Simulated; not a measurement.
# CdNi3N (Pm-3m): the cell at rest

Task: relax CdNi3N (Pm-3m) tightly.

Main program and level: unnamed code; DFT PBEsol, scalar-relativistic, plane waves, PAW; PAW set soft_1.

## (1) Starting point

It takes space group Pm-3m (No. 221, cubic). The conventional cell has a = 3.848 Å, b = 3.848 Å, c = 3.848 Å, α = 90.00°, β = 90.00°, γ = 90.00°. Nearest to Cd lie 12 Ni at 2.72 Å. Nearest to Ni lie 2 N at 1.92 Å. N has 6 Ni at 1.92 Å nearest. Farther neighbours and most contacts between anions are not listed.

## (2) A coarse first look

First a cheap look: the gap decides the mesh and the occupations, the pressure tells how far the cell has to move.

Contents of input.yaml:

```yaml
crystal:
  lattice:
    - [3.8483, 0.0, 0.0]
    - [0.0, 3.8483, 0.0]
    - [0.0, 0.0, 3.8483]
  atoms:
    - { symbol: Cd, position: [0.0, 0.0, 0.0] }
    - { symbol: Ni, position: [0.0, 0.5, 0.5] }
    - { symbol: Ni, position: [0.5, 0.0, 0.5] }
    - { symbol: Ni, position: [0.5, 0.5, 0.0] }
    - { symbol: "N", position: [0.5, 0.5, 0.5] }
kpoints:
  mp_grid: { grid: [6, 6, 6] }
hamiltonian:
  xc: pbesol
  pseudopotentials: { kind: paw, paw: { folder: soft_1 }, xc_functional: pbe }
scf:
  occupations: { method: gaussian, width: 0.1 }
output:
  forces: true
  stress: true
  eigenvalues: true
```

Launch:

```sh
$ dft run input.yaml --threads 4 --pin off --max-ram 10240MiB --backend cpu --events-out ev --progress --plain --runs-dir out
```

Numbers of over 12 decimals in the logs are rounded to 6 here.

The program printed:

```text
Engine: dft, aarch64-unknown-linux-gnu
Pseudopotentials: kind: paw
Pseudopotential: Cd, paw, valence charge 20, recommended cutoff 420 eV (normal), soft_1/Cd.paw
Pseudopotential: Ni, paw, valence charge 18, recommended cutoff 420 eV (normal), soft_1/Ni.paw
Pseudopotential: N, paw, valence charge 5, recommended cutoff 420 eV (normal), soft_1/N.paw
Functional definition: PBEsol
[...]
k-point 0: bands = [... 36 lower, 16.4928, 16.4928, 16.4928, 16.7260, 18.3775, 20.9091, 20.9091, 20.9091, ... 4 higher]
  k-point 1: bands = [... 36 lower, 16.4931, 16.5067, 16.5067, 16.6329, 18.5678, 19.8381, 21.2447, 21.2447, ... 4 higher]
  k-point 2: bands = [... 36 lower, 16.3847, 16.4935, 16.5521, 16.5521, 18.7099, 19.2797, 21.9227, 21.9227, ... 4 higher]
  k-point 19: bands = [... 36 lower, 16.2442, 16.5328, 16.5328, 16.5328, 18.1090, 18.1090, 18.1090, 20.1456, ... 4 higher]
[key lines of the parts left out:]
SCF converged after 10 iterations
Free energy (F): -25978.245461 eV
Fermi energy:    17.097706 eV
P = ⅓ Tr σ = -7.6994 GPa (-76.994 kbar)
```

The job ended after 1.7 s (4 threads of Arm Neoverse V2, shared host; peak memory 0.37 GiB; 4.4 s of CPU time).

This run has no spin polarisation although its electron count is odd.

This step gave:

* pressure: -7.699 GPa
* volume per atom: 11.40 Å³
* gap on the k-mesh: 0 eV

The coarse mesh shows no gap and a pressure of -7.7 GPa.

## (3) Relaxation

Harmonic phonons are second derivatives at a point where the forces vanish, and they are wanted at zero stress, so atoms and cell are relaxed first.

Edit input.yaml of step 2 so:

```diff
@@ -12,3 +12,3 @@
 kpoints:
-  mp_grid: { grid: [6, 6, 6] }
+  mp_grid: { grid: [10, 10, 10] }
 hamiltonian:
@@ -22 +22,6 @@
   eigenvalues: true
+relax:
+  adjacent_minimum: "off"
+  f_tol: 0.005
+  max_steps: 80
+  cell: { stress_tol: 0.05 }
```

The program printed:

```text
[...]
Crystal: 5 atoms, lattice volume = 56.991 Å³
Basis set: ecut = 420 eV, 1141 PW (Γ), exchange–correlation on 54×54×54 points (8 copies of the dense FFT grid, shifted against one another)
Bands: 48, of which v1, the nominal top of the filled ones, is band 40 counted from 1 (39 counted from 0)
Symmetry: 48 space group operations
[...]
k-points: 56 of 1000
[...]
SCF iter   1: F=—  HF=-25979.458484 eV  |F-HF|=—  |Δ(HF+E_count)|=         —  Δρ=1.18e-1  dr2=6.18e0  ethr=3.10e-3  ⟨swp⟩=5.8  Hψ=8535  notcnv=0  defer=23
[...]
SCF iter  10: F=-25978.237333 eV  HF=-25978.237333 eV  |F-HF|=1.89e-9  |Δ(HF+E_count)|=   2.22e-8  Δρ=2.27e-6  dr2=2.56e-9  ethr=1.27e-10  ⟨swp⟩=4.1  Hψ=8393  notcnv=0
SCF 1 converged in 10 iterations: F = -25978.237333 eV  dr2 = 2.56e-9
[...]
relax step   1: F+E_penalty+E_count = -25978.23733285 eV  Δ(F+E_penalty+E_count) = +0.000e0 eV  max|allowed force component| = 2.638e-28 eV/Å  Δτ_max = 0.0000 Å  P = -7.707 GPa  Ω = 56.991 Å³  (10 SCF iters, dr2 threshold 1.00e-7 eV, accepted)
Crystal: 5 atoms, lattice volume = 55.600 Å³
Basis set: ecut = 420 eV, 1045 PW (Γ), exchange–correlation on 54×54×54 points (8 copies of the dense FFT grid, shifted against one another)
[...]
iter 1 solved again at ethr=5.45e-6 eV; its pass at ethr=3.10e-3 eV (dr2=4.31e-3 eV) is discarded
[...]
SCF iter   6: F=-25978.286235 eV  HF=-25978.286235 eV  |F-HF|=2.22e-7  |Δ(HF+E_count)|=   6.51e-8  Δρ=1.98e-5  dr2=2.12e-7  ethr=6.33e-10  ⟨swp⟩=6.1  Hψ=11638  notcnv=0
SCF 2 converged in 6 iterations: F = -25978.286235 eV  dr2 = 2.12e-7
[...]
relax step   2: F+E_penalty+E_count = -25978.28623516 eV  Δ(F+E_penalty+E_count) = -4.890e-2 eV  max|allowed force component| = 2.004e-29 eV/Å  Δτ_max = 0.0000 Å  P = -3.135 GPa  Ω = 55.600 Å³  energy of the carried Pulay correction = +1.351e-3 eV  (6 SCF iters, dr2 threshold 5.00e-7 eV, accepted)
Crystal: 5 atoms, lattice volume = 54.685 Å³
[...]
SCF iter   6: F=-25978.295495 eV  HF=-25978.295496 eV  |F-HF|=1.33e-7  |Δ(HF+E_count)|=   2.98e-8  Δρ=1.36e-5  dr2=1.10e-7  ethr=6.33e-10  ⟨swp⟩=5.4  Hψ=11335  notcnv=0
SCF 3 converged in 6 iterations: F = -25978.295495 eV  dr2 = 1.10e-7
relax step   3: F+E_penalty+E_count = -25978.29549543 eV  Δ(F+E_penalty+E_count) = -9.260e-3 eV  max|allowed force component| = 1.283e-29 eV/Å  Δτ_max = 0.0000 Å  P = +0.262 GPa  Ω = 54.685 Å³  energy of the carried Pulay correction = +2.258e-3 eV  (6 SCF iters, dr2 threshold 5.00e-7 eV, accepted)
[...]
relax step   4: F+E_penalty+E_count = -25978.29548401 eV  Δ(F+E_penalty+E_count) = +1.141e-5 eV  max|allowed force component| = 9.834e-30 eV/Å  Δτ_max = 0.0000 Å  P = +0.002 GPa  Ω = 54.752 Å³  energy of the carried Pulay correction = +2.190e-3 eV  (6 SCF iters, dr2 threshold 1.72e-7 eV, accepted)
[...]
SCF iter   7: F=-25978.293530 eV  HF=-25978.293530 eV  |F-HF|=3.27e-11  |Δ(HF+E_count)|=  2.55e-11  Δρ=1.36e-7  dr2=2.70e-11  ethr=1.00e-12  ⟨swp⟩=4.2  Hψ=9699  notcnv=0
SCF 5 converged in 7 iterations: F = -25978.293530 eV  dr2 = 2.70e-11
relax step   5: F+E_penalty+E_count = -25978.29352959 eV  Δ(F+E_penalty+E_count) = +1.954e-3 eV  max|allowed force component| = 8.152e-30 eV/Å  Δτ_max = 0.0000 Å  P = -0.020 GPa  Ω = 54.752 Å³  stress off target by 1.98e-2 GPa  SCF on the basis re-selected at this cell (its energy is not comparable with the rows above)  (7 SCF iters)
basis re-selected at this cell: Δ(F+E_penalty+E_count) = +1.954e-3 eV, ΔP = -0.022 GPa vs the last step (what re-selecting the basis moved, of the pressure what is left beyond the Pulay correction that the steps carried, after the strain that the cell walked since its last selection, with what the two solves' SCF thresholds leave and, on support functions, any second-order correction that the steps lacked; it is no m [...]
SCF converged after 7 iterations
Free energy (F): -25978.293530 eV
[...]
Internal energy: -25978.281112 eV  (E = F + TS)
E sigma→0 (E₀):  -25978.287321 eV
Entropy (-TS):   -0.012417 eV (-2.483 meV/atom)
Fermi energy:    18.002589 eV
[...]
--- Stress (GPa, compression-positive) ---
       -0.019832      -0.000000       0.000000
       -0.000000      -0.019832       0.000000
        0.000000       0.000000      -0.019832
  P = ⅓ Tr σ = -0.0198 GPa (-0.198 kbar)
--- Band table (eV; the first three rows and the last of 56) ---
  k-point 0: bands = [... 36 lower, 17.3709, 17.3709, 17.3709, 17.5987, 19.4542, 21.8748, 21.8748, 21.8748, ... 4 higher]
  k-point 1: bands = [... 36 lower, 17.3710, 17.3757, 17.3757, 17.5624, 19.5253, 21.3488, 22.0109, 22.0109, ... 4 higher]
  k-point 2: bands = [... 36 lower, 17.3712, 17.3921, 17.3921, 17.4564, 19.7111, 20.6080, 22.3645, 22.3645, ... 4 higher]
  k-point 55: bands = [... 36 lower, 17.0926, 17.4020, 17.4020, 17.4020, 19.0977, 19.0977, 19.0977, 21.2456, ... 4 higher]
--- Relaxed structure (4 steps of the walk, 4 accepted, 1 SCFs on fresh bases) ---
  F+E_penalty+E_count = -25978.29352959 eV   max|allowed force component| = 8.152e-30 eV/Å   (the final SCF, on the basis selected at the relaxed cell)
  cell:  # Å, volume = 54.7520 Å³
    - [3.797227, 0, 0]
    - [0, 3.797227, 0]
    - [0, 0, 3.797227]
  atoms:
    - { symbol: Cd, position: [0, 0, 0] }
    - { symbol: Ni, position: [0, 0.5, 0.5] }
    - { symbol: Ni, position: [0.5, 0, 0.5] }
    - { symbol: Ni, position: [0.5, 0.5, 0] }
    - { symbol: N, position: [0.5, 0.5, 0.5] }
```

It took 12 s on 4 threads; peak memory 0.44 GiB.

Relaxation path:

| step | energy less that of the first step (eV) | largest force component (eV/Å) | pressure (GPa) | volume (Å³) |
| --- | --- | --- | --- | --- |
| 1 | 0.0000 | 0.0000 | -7.71 | 56.99 |
| 2 | -0.0489 | 0.0000 | -3.14 | 55.60 |
| 3 | -0.0582 | 0.0000 | 0.26 | 54.68 |
| 4 | -0.0582 | 0.0000 | 0.00 | 54.75 |
| 5* | -0.0562 | 0.0000 | -0.02 | 54.75 |

Relaxation steps marked * repeat the geometry before them on a plane-wave basis chosen anew for their cell, so energy and pressure can jump there.

Forces are held to the 48 operations that the run works with; a distortion that breaks them can't arise in this run.

| conventional cell, symmetrised | before | after | change |
| --- | --- | --- | --- |
| a (Å) | 3.848 | 3.797 | -1.3 % |
| b (Å) | 3.848 | 3.797 | -1.3 % |
| c (Å) | 3.848 | 3.797 | -1.3 % |
| volume (Å³/atom) | 11.40 | 10.95 | -3.9 % |

The relaxed structure:

```xyz
5
Lattice="3.7972 0.0000 0.0000 0.0000 3.7972 0.0000 0.0000 0.0000 3.7972" Properties=species:S:1:pos:R:3 pbc="T T T"
Cd    0.0000    0.0000    0.0000
Ni    0.0000    1.8986    1.8986
Ni    1.8986    0.0000    1.8986
Ni    1.8986    1.8986    0.0000
N     1.8986    1.8986    1.8986
```

This step gave:

```yaml
pressure: -0.01983 GPa
volume_per_atom: 10.95 Å³
```

In this step the volume went from 11.40 to 10.95 Å³/atom.

## (4) Tight relaxation

Phonons need a cell at rest on their own settings, so the relaxation is repeated with tight tolerances on forces and stress on the k mesh and occupations of the first response run.

input.yaml, the sections that differ from step 3:

```yaml
crystal:
  lattice:
    - [3.797227455, 0.0, 0.0]
    - [0.0, 3.797227455, 0.0]
    - [0.0, 0.0, 3.797227455]
  atoms:
    - { symbol: Cd, position: [0.0, 0.0, 0.0] }
    - { symbol: Ni, position: [0.0, 0.5, 0.5] }
    - { symbol: Ni, position: [0.5, 0.0, 0.5] }
    - { symbol: Ni, position: [0.5, 0.5, 0.0] }
    - { symbol: "N", position: [0.5, 0.5, 0.5] }
kpoints:
  mp_grid: { grid: [12, 12, 12] }
scf:
  occupations: { method: methfessel_paxton, width: 0.2 }
relax:
  adjacent_minimum: "off"
  f_tol: 0.001
  max_steps: 60
  cell: { stress_tol: 0.01 }
# hamiltonian, output: as in step 3
```

The program printed:

```text
[...]
Crystal: 5 atoms, lattice volume = 54.752 Å³
Basis set: ecut = 420 eV, 1045 PW (Γ), exchange–correlation on 54×54×54 points (8 copies of the dense FFT grid, shifted against one another)
Bands: 48, of which v1, the nominal top of the filled ones, is band 40 counted from 1 (39 counted from 0)
[... 1 set-up line as in the run before ...]
[...]
k-points: 84 of 1728
[...]
--- Relaxed structure (3 steps of the walk, 3 accepted, 1 SCFs on fresh bases) ---
[...]
cell:  # Å, volume = 54.7414 Å³
    - [3.796982, 0, 0]
    - [0, 3.796982, 0]
    - [0, 0, 3.796982]
  atoms:
    - { symbol: Cd, position: [0, 0, 0] }
    - { symbol: Ni, position: [0, 0.5, 0.5] }
    - { symbol: Ni, position: [0.5, 0, 0.5] }
    - { symbol: Ni, position: [0.5, 0.5, 0] }
    - { symbol: N, position: [0.5, 0.5, 0.5] }
[key lines of the parts left out:]
SCF converged after 8 iterations
Free energy (F): -25978.281553 eV
Fermi energy:    18.008098 eV
P = ⅓ Tr σ = -0.0005 GPa (-0.005 kbar)
```

Elapsed: 12 s, on 4 threads; peak memory 0.49 GiB; 46 s of CPU time.

Little changed from the start: no atom moved by 0.005 Å and no cell edge by 0.1 %.

Numbers from this step:

```yaml
pressure: -4.58e-4 GPa
```

The forces vanish by symmetry and the pressure is 0.000 GPa, within the tolerances set. The cell now holds 10.95 Å³/atom.

## (5) Results

| Quantity | Value |
| --- | --- |
| space group after relaxation (within 0.01 Å) | Pm-3m |
| lattice constant a | 3.797 Å |
| lattice constant b | 3.797 Å |
| lattice constant c | 3.797 Å |
| volume per atom | 10.9 Å³ |

**Reading.** The forces vanish by symmetry and the pressure is 0.000 GPa, within the tolerances set. The cell now holds 10.95 Å³/atom. The relaxation keeps the symmetry of its start, so it says nothing on stability against lower symmetry. The runs are without spin polarisation, although the cell has an odd electron count. The PAW files were made for PBE and serve the other functionals too.

[Logs are printed without paths, hosts, clocks, repeated set-up lines and the standing remarks that a program may print on its own settings, such as how far it seeks lower states.]

[Hosts, paths, dates, database ids (printed as entryN), source tags and the programs' standing remarks are cut or masked in the printed files.]
